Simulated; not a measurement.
**V_F (site 2) (+1) in a 32-atom cell of YF3 (Pnma)**

One charge state (+1) of a vacancy in YF3 (Pnma), run in a cell of 32 host atoms with 1 F taken out.

Method: plane-wave PAW DFT, PBEsol; relaxation and single points of a defect supercell at fixed charge in a uniform background.

## (1) The structure

The cell holds 31 atoms: 8 Y and 23 F. Cell: a = 8.116 Å, b = 7.692 Å, c = 9.320 Å, α = 56.0°, β = 51.8°, γ = 72.2°. It derives from YF3 (space group Pnma). Nearest the centre at fractional (0.362, 0.260, 0.575): Y5 at 2.28 Å, Y2 at 2.28 Å, Y3 at 2.30 Å, F24 at 2.50 Å, F30 at 2.56 Å, F18 at 2.57 Å, F13 at 2.58 Å, F14 at 2.58 Å. The cell carries charge +1.

Structure file:

```xyz
31
Lattice="0.0000 6.8393 4.3693 6.3308 0.0000 4.3693 6.3308 6.8393 0.0000" Properties=species:S:1:pos:R:3 pbc="T T T"
Y    10.3250    5.1295    4.1013
Y     3.9942    5.1295    4.1013
Y     5.5020    8.5492    1.9167
Y     5.5020    8.5492    6.2860
Y     7.1596    5.1295    2.4525
Y     7.1596    5.1295    6.8218
Y     8.6674    8.5492    4.6372
Y     2.3366    8.5492    4.6372
F     1.0449    2.9878    1.6515
F     7.3758    9.8272    6.0207
F     8.4513    3.8515    3.8361
F     2.1205    3.8515    3.8361
F    10.5412    7.2712    4.9024
F     4.2103    7.2712    4.9024
F     5.2859    6.4075    7.0871
F     3.3117    1.7098    2.5755
F     9.6425    8.5492    6.9447
F     6.1846    5.1295    4.7601
F     6.1846   11.9688    4.7601
F     6.4771    1.7098    3.9784
F     6.4771    8.5492    3.9784
F     3.0191    5.1295    1.7938
F     9.3500   11.9688    6.1631
F     7.3758    7.2712    1.6515
F     7.3758    7.2712    6.0207
F     8.4513    6.4075    3.8361
F     2.1205    6.4075    3.8361
F    10.5412    9.8272    4.9024
F     4.2103    9.8272    4.9024
F     5.2859    3.8515    2.7178
F    11.6167   10.6908    7.0871
```

Known beforehand: the electronic dielectric constant, (2.82, 2.74, 2.68), and the static one, (10.04, 9.92, 15.72), from a response run on this crystal (DFPT, PBEsol) at that run's own cell.

The cell's shortest repeat is 7.7 Å.

## (2) Geometry, PBEsol

The atoms start from small random displacements. Forces are taken at one point at (¼, ¼, ¼). The cell holds 1 electron fewer than the neutral one, with a uniform background that keeps it neutral on the whole.

Contents of qp1.relax/input.yaml:

```yaml
crystal:
  lattice:
    - [0.0, 6.83932998, 4.36925667]
    - [6.33081894, 0.0, 4.36925667]
    - [6.33081894, 6.83932998, 0.0]
  atoms:
    - { symbol: "Y", position: [0.0288841, 0.90979782, 0.7211159] }
    - { symbol: "Y", position: [0.5288841, 0.40979782, 0.2211159] }
    - { symbol: "Y", position: [0.40979782, 0.0288841, 0.84020218] }
    - { symbol: "Y", position: [0.90979782, 0.5288841, 0.34020218] }
    - { symbol: "Y", position: [0.09020218, 0.4711159, 0.65979782] }
    - { symbol: "Y", position: [0.59020218, 0.9711159, 0.15979782] }
    - { symbol: "Y", position: [0.4711159, 0.59020218, 0.7788841] }
    - { symbol: "Y", position: [0.9711159, 0.09020218, 0.2788841] }
    - { symbol: F, position: [0.32488791, 0.05308451, 0.11197118] }
    - { symbol: F, position: [0.82488791, 0.55308451, 0.61197118] }
    - { symbol: F, position: [0.05308451, 0.82488791, 0.51005639] }
    - { symbol: F, position: [0.55308451, 0.32488791, 0.01005639] }
    - { symbol: F, position: [0.26005639, 0.86197118, 0.80308451] }
    - { symbol: F, position: [0.76005639, 0.36197118, 0.30308451] }
    - { symbol: F, position: [0.36197118, 0.26005639, 0.57488791] }
    - { symbol: F, position: [0.86197118, 0.76005639, 0.07488791] }
    - { symbol: F, position: [0.15817318, 0.43127629, 0.09182682] }
    - { symbol: F, position: [0.65817318, 0.93127629, 0.59182682] }
    - { symbol: F, position: [0.43127629, 0.65817318, 0.31872371] }
    - { symbol: F, position: [0.93127629, 0.15817318, 0.81872371] }
    - { symbol: F, position: [0.06872371, 0.84182682, 0.18127629] }
    - { symbol: F, position: [0.56872371, 0.34182682, 0.68127629] }
    - { symbol: F, position: [0.34182682, 0.06872371, 0.40817318] }
    - { symbol: F, position: [0.84182682, 0.56872371, 0.90817318] }
    - { symbol: F, position: [0.13802882, 0.23994361, 0.92511209] }
    - { symbol: F, position: [0.63802882, 0.73994361, 0.42511209] }
    - { symbol: F, position: [0.23994361, 0.63802882, 0.69691549] }
    - { symbol: F, position: [0.73994361, 0.13802882, 0.19691549] }
    - { symbol: F, position: [0.44691549, 0.67511209, 0.98994361] }
    - { symbol: F, position: [0.94691549, 0.17511209, 0.48994361] }
    - { symbol: F, position: [0.17511209, 0.44691549, 0.38802882] }
    - { symbol: F, position: [0.67511209, 0.94691549, 0.88802882] }
  supercell: [1, 1, 1]
  defects: [{ vacancy: 14 }]
total_charge: 1
basis:
  ecutwfc: 420
  xc_grid: 2
hamiltonian:
  xc: pbesol
  pseudopotentials: { kind: paw, paw: { folder: soft_1 }, xc_functional: pbe }
kpoints:
  mp_grid: { grid: [1, 1, 1], shift: [0.25, 0.25, 0.25] }
scf:
  occupations: { method: fixed }
  max_iter: 60
output:
  forces: true
  charged_corrections: { epsilon: [2.82, 2.74, 2.68], static_epsilon: [10.04, 9.92, 15.72] }
relax:
  f_tol: 0.03
  max_steps: 80
  random_displacement: { seed: 9427 }
checkpoint:
  write: "../qp1.relax.run"
  compress: false
  write_wavefunctions: true
  write_every: 100000
```

Command:

```console
dft run input.yaml --threads 4 --pin off --max-ram 15073MiB --backend cpu --events-out ev --progress --plain --runs-dir out
```

Numbers of over 12 decimals in the logs are rounded to 6 here.

The program printed:

```text
[... repeated set-up lines and file paths are left out, and long positions are rounded to six places ...]
Engine: dft, aarch64-unknown-linux-gnu
Pseudopotentials: kind: paw
Pseudopotential: Y, paw, valence charge 11, recommended cutoff 420 eV (normal), soft_1/Y.paw
Pseudopotential: F, paw, valence charge 7, recommended cutoff 420 eV (normal), soft_1/F.paw
Functional definition: PBEsol
  exchange = pbesol_x
  correlation = pbesol_c
Crystal: 31 atoms, lattice volume = 378.365 Å³
Basis set: ecut = 420 eV, 7413 PW (Γ), exchange–correlation on 120×108×128 points (8 copies of the dense FFT grid, shifted against one another)
Bands: 155, of which v1, the nominal top of the filled ones, is band 124 counted from 1 (123 counted from 0)
Symmetry: 1 space group operations
k-points: 1
Non-local potential: Y, projectors of the file, l = 0: 3, l = 1: 2, l = 2: 2, l = 3: 1
Non-local potential: F, projectors of the file, l = 0: 2, l = 1: 2, l = 2: 1
PAW form: soft (Blöchl's): semilocal exchange-correlation on the pseudo side does not see the compensation charge
PAW frozen core: Y, regenerated for the run's functional, and the local potential with it (the file was generated under x = pbe(κ = 0.804, μ = 0.219515), c = pbe(β = 0.066725))
PAW frozen core: F, regenerated for the run's functional, and the local potential with it (the file was generated under x = pbe(κ = 0.804, μ = 0.219515), c = pbe(β = 0.066725))
PAW one-centre angular grid: Y, 590 points (default); XC on 64 Gauss nodes
PAW one-centre angular grid: F, 110 points (default); XC on 64 Gauss nodes
Initial density: superposition of atomic densities (chi_scale 0.1, normalization cell, long waves kept (reshape's long-wave potential 0.13 eV rms))
Initial wavefunctions: pseudopotential atomic-orbital guess
Functional: x = pbesol(κ = 0.804, μ = 0.123457), c = pbesol(β = 0.046)
SCF iter   1: F=—  HF=-48853.828409 eV  |F-HF|=—  |Δ(HF+E_count)|=         —  Δρ=9.98e-2  dr2=3.64e1  ethr=3.10e-3  ⟨swp⟩=5.0  Hψ=453  notcnv=0  defer=28
preconditioner: auto → Resta (q_TF=auto, 2.543 Å⁻¹)  ε∞=4.3  [insulator: Δε(μ)=3.083 eV  Ē_g=16.038 eV  n_scr=102 (ndim 8)  ℏωp=29.1 eV  f_vac=0.000  ε∞_Penn≈4.3]
SCF iter   2: F=—  HF=-48844.460002 eV  |F-HF|=—  |Δ(HF+E_count)|=    9.37e0  Δρ=3.64e-2  dr2=5.40e0  ethr=3.10e-3  ⟨swp⟩=3.0  Hψ=298  notcnv=0  defer=27
SCF iter   3: F=—  HF=-48843.253347 eV  |F-HF|=—  |Δ(HF+E_count)|=    1.21e0  Δρ=1.60e-2  dr2=1.68e0  ethr=2.18e-3  ⟨swp⟩=3.0  Hψ=256  notcnv=0  defer=28
SCF iter   4: F=—  HF=-48842.827590 eV  |F-HF|=—  |Δ(HF+E_count)|=   4.26e-1  Δρ=4.80e-3  dr2=9.43e-2  ethr=6.76e-4  ⟨swp⟩=4.0  Hψ=260  notcnv=0  defer=29
SCF iter   5: F=—  HF=-48842.855727 eV  |F-HF|=—  |Δ(HF+E_count)|=   2.81e-2  Δρ=4.33e-3  dr2=4.39e-2  ethr=3.80e-5  ⟨swp⟩=2.0  Hψ=271  notcnv=0  defer=29
SCF iter   6: F=—  HF=-48842.849046 eV  |F-HF|=—  |Δ(HF+E_count)|=   6.68e-3  Δρ=7.42e-4  dr2=2.21e-3  ethr=1.77e-5  ⟨swp⟩=2.0  Hψ=233  notcnv=0  defer=29
SCF iter   7: F=—  HF=-48842.851736 eV  |F-HF|=—  |Δ(HF+E_count)|=   2.69e-3  Δρ=2.33e-4  dr2=2.17e-4  ethr=8.91e-7  ⟨swp⟩=3.0  Hψ=255  notcnv=0  defer=29
SCF iter   8: F=—  HF=-48842.851933 eV  |F-HF|=—  |Δ(HF+E_count)|=   1.96e-4  Δρ=1.91e-4  dr2=8.93e-5  ethr=8.75e-8  ⟨swp⟩=2.0  Hψ=244  notcnv=0  defer=29
SCF iter   9: F=-48842.851944 eV  HF=-48842.851935 eV  |F-HF|=8.92e-6  |Δ(HF+E_count)|=   2.21e-6  Δρ=4.69e-5  dr2=9.77e-6  ethr=9.07e-9  ⟨swp⟩=2.0  Hψ=549  notcnv=0
SCF 1 converged in 9 iterations: F = -48842.851944 eV  dr2 = 9.77e-6
  greatest PAW one-centre occupation: 0.993 electrons in one spin orbital (limit 2), on the Y atom at site 3 (counted from 0), in its partial waves of l = 0
relax step   1: F+E_penalty+E_count = -48842.85194396 eV  Δ(F+E_penalty+E_count) = +0.000e0 eV  max|allowed force component| = 2.378e0 eV/Å  Δτ_max = 0.0000 Å  (9 SCF iters, dr2 threshold 2.25e-5 eV, accepted)
[... the SCF cycles and remarks between the steps are left out from here to the last step ...]
relax step   2: F+E_penalty+E_count = -48844.25405556 eV  Δ(F+E_penalty+E_count) = -1.402e0 eV  max|allowed force component| = 1.233e0 eV/Å  Δτ_max = 0.1967 Å  (7 SCF iters, dr2 threshold 1.00e-4 eV, accepted)
relax step   3: F+E_penalty+E_count = -48844.54666952 eV  Δ(F+E_penalty+E_count) = -2.926e-1 eV  max|allowed force component| = 8.898e-2 eV/Å  Δτ_max = 0.1893 Å  (6 SCF iters, dr2 threshold 9.50e-5 eV, accepted)
SCF iter   1: F=—  HF=-48844.553482 eV  |F-HF|=—  |Δ(HF+E_count)|=         —  Δρ=1.60e-3  dr2=5.10e-3  ethr=2.10e-5  ⟨swp⟩=6.0  Hψ=319  notcnv=0  defer=29
SCF iter   2: F=—  HF=-48844.552498 eV  |F-HF|=—  |Δ(HF+E_count)|=   9.84e-4  Δρ=7.87e-4  dr2=1.21e-3  ethr=2.06e-6  ⟨swp⟩=2.0  Hψ=168  notcnv=0  defer=29
SCF iter   3: F=—  HF=-48844.552320 eV  |F-HF|=—  |Δ(HF+E_count)|=   1.78e-4  Δρ=2.18e-4  dr2=1.10e-4  ethr=4.90e-7  ⟨swp⟩=2.0  Hψ=242  notcnv=0  defer=29
SCF iter   4: F=—  HF=-48844.552321 eV  |F-HF|=—  |Δ(HF+E_count)|=   1.22e-6  Δρ=6.50e-5  dr2=1.19e-5  ethr=4.45e-8  ⟨swp⟩=2.0  Hψ=236  notcnv=0  defer=27
SCF iter   5: F=—  HF=-48844.552363 eV  |F-HF|=—  |Δ(HF+E_count)|=   4.21e-5  Δρ=1.41e-5  dr2=7.64e-7  ethr=4.80e-9  ⟨swp⟩=2.0  Hψ=190  notcnv=0  defer=27
SCF iter   6: F=—  HF=-48844.552364 eV  |F-HF|=—  |Δ(HF+E_count)|=   3.83e-7  Δρ=9.71e-6  dr2=2.11e-7  ethr=4.03e-11  ⟨swp⟩=4.0  Hψ=523  notcnv=0
SCF iter   7: F=-48844.552364 eV  HF=-48844.552364 eV  |F-HF|=8.51e-9  |Δ(HF+E_count)|=   2.61e-8  Δρ=1.60e-6  dr2=9.94e-9  ethr=4.03e-11  ⟨swp⟩=4.0  Hψ=468  notcnv=0
SCF 4 converged in 7 iterations: F = -48844.552364 eV  dr2 = 9.94e-9
relax step   4: F+E_penalty+E_count = -48844.55236381 eV  Δ(F+E_penalty+E_count) = -5.694e-3 eV  max|allowed force component| = 1.013e-2 eV/Å  Δτ_max = 0.0231 Å  (7 SCF iters, accepted)
NSCF: frozen V_eff on 1 k-points
the band table was solved once a step of the walk had ended and its energy, with any forces and stress, was formed, with the checks that follow a solve (717 applications of the Hamiltonian). They found nothing against the state; [...]
SCF converged after 7 iterations
Free energy (F): -48844.552364 eV
Harris-Foulkes:  -48844.552364 eV  (|F-HF|=8.51e-9)
Internal energy: -48844.552364 eV  (E = F + TS)
E sigma→0 (E₀):  -48844.552364 eV
Fermi energy:    5.355011 eV
--- Per-component energies (eV) ---
  E_band       = -1308.993482
  E_kinetic    = 7063.166348
  E_local      = -16319.512262  (includes V_loc(G=0)·N_el)
  E_nonlocal   = 2223.580233
  E_hartree    = 5801.313122
  E_xc         = -3169.897836
  E_vxc        = -3900.665608  (∫ρ·V_xc dr)
  E_paw        = -26660.684610  (= ΣΔE_a)
  E_vpaw       = -1978.203016  (= ΣTr[D̂ρ^β])
  E_aug_tail   = 0.016337  (compensation charges beyond the density's cutoff)
  E_ewald      = -17784.700065
  E_core_change = 2.166368  (= ΣΔE_core)
  E_smearing   = -0.000000  (= −TS)
  E_closure    = 0.000000  (closes the sum)
  E_deformation_potential = 16.722363  (in the stress; not in F)
  Σ components = -48844.552364   (vs F -48844.552364, Δ=0.00e0)
--- Forces (eV/Å), atoms counted from 1 ---
  atom   1  Y      0.00689846     0.00232665     0.01013178
  atom   2  Y     -0.00200609    -0.00796700    -0.00504000
  atom   3  Y     -0.00407709     0.00518336     0.00297857
  atom   4  Y     -0.00197307     0.00443134     0.00598649
  atom   5  Y     -0.00734933    -0.00617995    -0.00710363
  atom   6  Y      0.00650712     0.00292418    -0.00492272
  atom   7  Y      0.00030598    -0.00176422    -0.00274591
  atom   8  Y     -0.00097687     0.00049224    -0.00258264
  atom   9  F      0.00093536     0.00331145    -0.00265870
  atom  10  F      0.00141287     0.00068900     0.00198524
  atom  11  F     -0.00576696     0.00146246    -0.00006603
  atom  12  F     -0.00146712     0.00243841     0.00160695
  atom  13  F      0.00317725     0.00355913     0.00219470
  atom  14  F      0.00014575    -0.00109389    -0.00324996
  atom  15  F      0.00141673     0.00059377    -0.00218228
  atom  16  F     -0.00010174     0.00217203     0.00145210
  atom  17  F      0.00002928     0.00049740    -0.00137602
  atom  18  F      0.00427905    -0.00079743     0.00530373
  atom  19  F     -0.00585546    -0.00527907     0.00327460
  atom  20  F     -0.00206777     0.00195768    -0.00352969
  atom  21  F     -0.00003653     0.00275419    -0.00196995
  atom  22  F     -0.00155751    -0.00177952    -0.00317083
  atom  23  F      0.00085497     0.00136713     0.00038150
  atom  24  F     -0.00193584    -0.00156040     0.00121846
  atom  25  F     -0.00136148    -0.00288880    -0.00094281
  atom  26  F     -0.00399594    -0.00409594    -0.00103674
  atom  27  F      0.00318546    -0.00154942    -0.00208018
  atom  28  F      0.00213663     0.00019496     0.00269556
  atom  29  F      0.00499563    -0.00226091     0.00243896
  atom  30  F      0.00399600     0.00399084     0.00660850
  atom  31  F      0.00025020    -0.00317134    -0.00359181
  max |Σ_I F_I| component: 4.17e-5 eV/Å
--- Charged-cell corrections in eV (Makov–Payne, q = +1.000 e, ε = [10.040, 9.920, 15.720]) ---
  F (periodic)     = -48844.552364  (uncorrected; the corrections below are reported, never added to it)
  E_corr1          = +0.246170  (monopole, q²α_M/2ε̄L, of the cell on which ε is isotropic)
  F Makov-Payne    = -48844.306194  (F + E_corr1; no measured alignment; for a localised charge, not one spread in a band: unchecked)
  no potential alignment in this run, which stands beside a crystal: run the host's input off dft write-host-input, and read the two finished runs by dft place-levels (neither reads a slab, a wire or a sheet, whose cell leaves a vacuum)
--- Band table (eV) ---
  k-point 0: bands = ["-33.1710", "-33.1465", "-33.1371", "-33.1218", [... 147 left out ...] "15.1481", "15.2313", "15.3494", "15.4046"]
--- Relaxed structure (4 steps of the walk, 4 accepted, 0 SCFs on fresh bases) ---
  F+E_penalty+E_count = -48844.55236381 eV   max|allowed force component| = 1.013e-2 eV/Å
  atoms:
    - { symbol: Y, position: [0.033427, 0.921396, 0.716808] }
    - { symbol: Y, position: [0.536017, 0.412097, 0.206090] }
    - { symbol: Y, position: [0.419872, 0.014855, 0.852123] }
    - { symbol: Y, position: [0.907095, 0.526300, 0.341965] }
    - { symbol: Y, position: [0.077718, 0.485601, 0.659415] }
    - { symbol: Y, position: [0.593525, 0.967560, 0.162880] }
    - { symbol: Y, position: [0.466914, 0.590011, 0.776577] }
    - { symbol: Y, position: [0.970434, 0.090539, 0.277610] }
    - { symbol: F, position: [0.325500, 0.049256, 0.116609] }
    - { symbol: F, position: [0.823347, 0.558448, 0.607352] }
    - { symbol: F, position: [0.056212, 0.833238, 0.507116] }
    - { symbol: F, position: [0.555945, 0.323319, 0.003648] }
    - { symbol: F, position: [0.270920, 0.890427, 0.784756] }
    - { symbol: F, position: [0.732795, 0.350297, 0.324057] }
    - { symbol: F, position: [0.866757, 0.757470, 0.074624] }
    - { symbol: F, position: [0.146808, 0.425768, 0.091707] }
    - { symbol: F, position: [0.661205, 0.930845, 0.593436] }
    - { symbol: F, position: [0.424349, 0.626320, 0.346409] }
    - { symbol: F, position: [0.931466, 0.163631, 0.814846] }
    - { symbol: F, position: [0.072750, 0.838995, 0.183399] }
    - { symbol: F, position: [0.569028, 0.339683, 0.679018] }
    - { symbol: F, position: [0.356231, 0.080721, 0.404538] }
    - { symbol: F, position: [0.837873, 0.573943, 0.905640] }
    - { symbol: F, position: [0.170134, 0.239714, 0.880124] }
    - { symbol: F, position: [0.637652, 0.741651, 0.424869] }
    - { symbol: F, position: [0.233496, 0.645566, 0.701087] }
    - { symbol: F, position: [0.756752, 0.143992, 0.179305] }
    - { symbol: F, position: [0.436569, 0.666185, 0.996172] }
    - { symbol: F, position: [0.943450, 0.176744, 0.489960] }
    - { symbol: F, position: [0.180252, 0.427169, 0.404231] }
    - { symbol: F, position: [0.675441, 0.933749, 0.899912] }
```

Wall time 11 s (4 threads of Arm Neoverse V1, shared host); peak memory 0.7 GiB.

Relaxation path:

```
step  energy less that of the first step (eV)  largest force component (eV/Å)
   1                                   0.0000                          2.3779
   2                                  -1.4021                          1.2328
   3                                  -1.6947                          0.0890
   4                                  -1.7004                          0.0101
```

The atoms that moved most (Å, from the sites as typed, ahead of the random displacement, the mean shift of all atoms taken out):

```
atom      dx      dy      dz  length
 F24  -0.279  -0.091   0.137   0.324
 F18  -0.020   0.139  -0.172   0.222
 F13   0.071  -0.054   0.169   0.191
 F14   0.066  -0.046  -0.173   0.190
 F30  -0.016   0.143  -0.066   0.158
  Y3  -0.007   0.148  -0.020   0.149
 F22   0.060   0.071   0.113   0.146
  Y5   0.096  -0.091   0.006   0.132
```

Final coordinates:

```xyz
31
Lattice="0.0000 6.8393 4.3693 6.3308 0.0000 4.3693 6.3308 6.8393 0.0000" Properties=species:S:1:pos:R:3 pbc="T T T"
Y    10.3712    5.1311    4.1719
Y     3.9136    5.0755    4.1426
Y     5.4887    8.6996    1.8994
Y     5.4968    8.5427    6.2629
Y     7.2489    5.0415    2.4613
Y     7.1566    5.1733    6.8208
Y     8.6516    8.5046    4.6180
Y     2.3307    8.5358    4.6357
F     1.0501    3.0237    1.6374
F     7.3805    9.7850    6.0374
F     8.4855    3.8528    3.8862
F     2.0700    3.8272    3.8417
F    10.6053    7.2201    5.0742
F     4.2692    7.2282    4.7323
F     5.2678    6.4384    7.0967
F     3.2760    1.6313    2.5017
F     9.6499    8.5809    6.9561
F     6.1582    5.2715    4.5906
F     6.1946   11.9436    4.7848
F     6.4726    1.7519    3.9836
F     6.4492    8.5358    3.9704
F     3.0721    5.2032    1.9092
F     9.3670   11.9245    6.1686
F     7.0895    7.1831    1.7907
F     7.3850    7.2669    6.0265
F     8.5254    6.3919    3.8408
F     2.0467    6.4020    3.9356
F    10.5241    9.7990    4.8182
F     4.2208    9.8036    4.8944
F     5.2634    3.9975    2.6540
F    11.6086   10.7744    7.0310
```

The largest force component ends at 0.0101 eV/Å, within the tolerance of 0.03 eV/Å. The energy fell by 1.70 eV, counted from the randomly displaced start.

Neighbours of the ideal centre at the end:

```
atom  distance (Å)
 F24         2.171
 F18         2.358
  Y2         2.385
 F13         2.395
 F14         2.401
  Y5         2.405
 F30         2.411
  Y3         2.442
```

(Part 1 of 2 ends here.)

[Logs are printed without paths, hosts, clocks, repeated set-up lines and the standing remarks that a program may print on its own settings, such as how far it seeks lower states.]

[Hosts, paths, dates, database ids (printed as entryN), source tags and the programs' standing remarks are cut or masked in the printed files.]

[A defect's name tells the site on which it was built; relaxed atoms can leave that site.]

[For some hosts the program warned that the k-mesh of the response run may be too coarse for force constants and the static dielectric constant; such warnings are not shown here.]
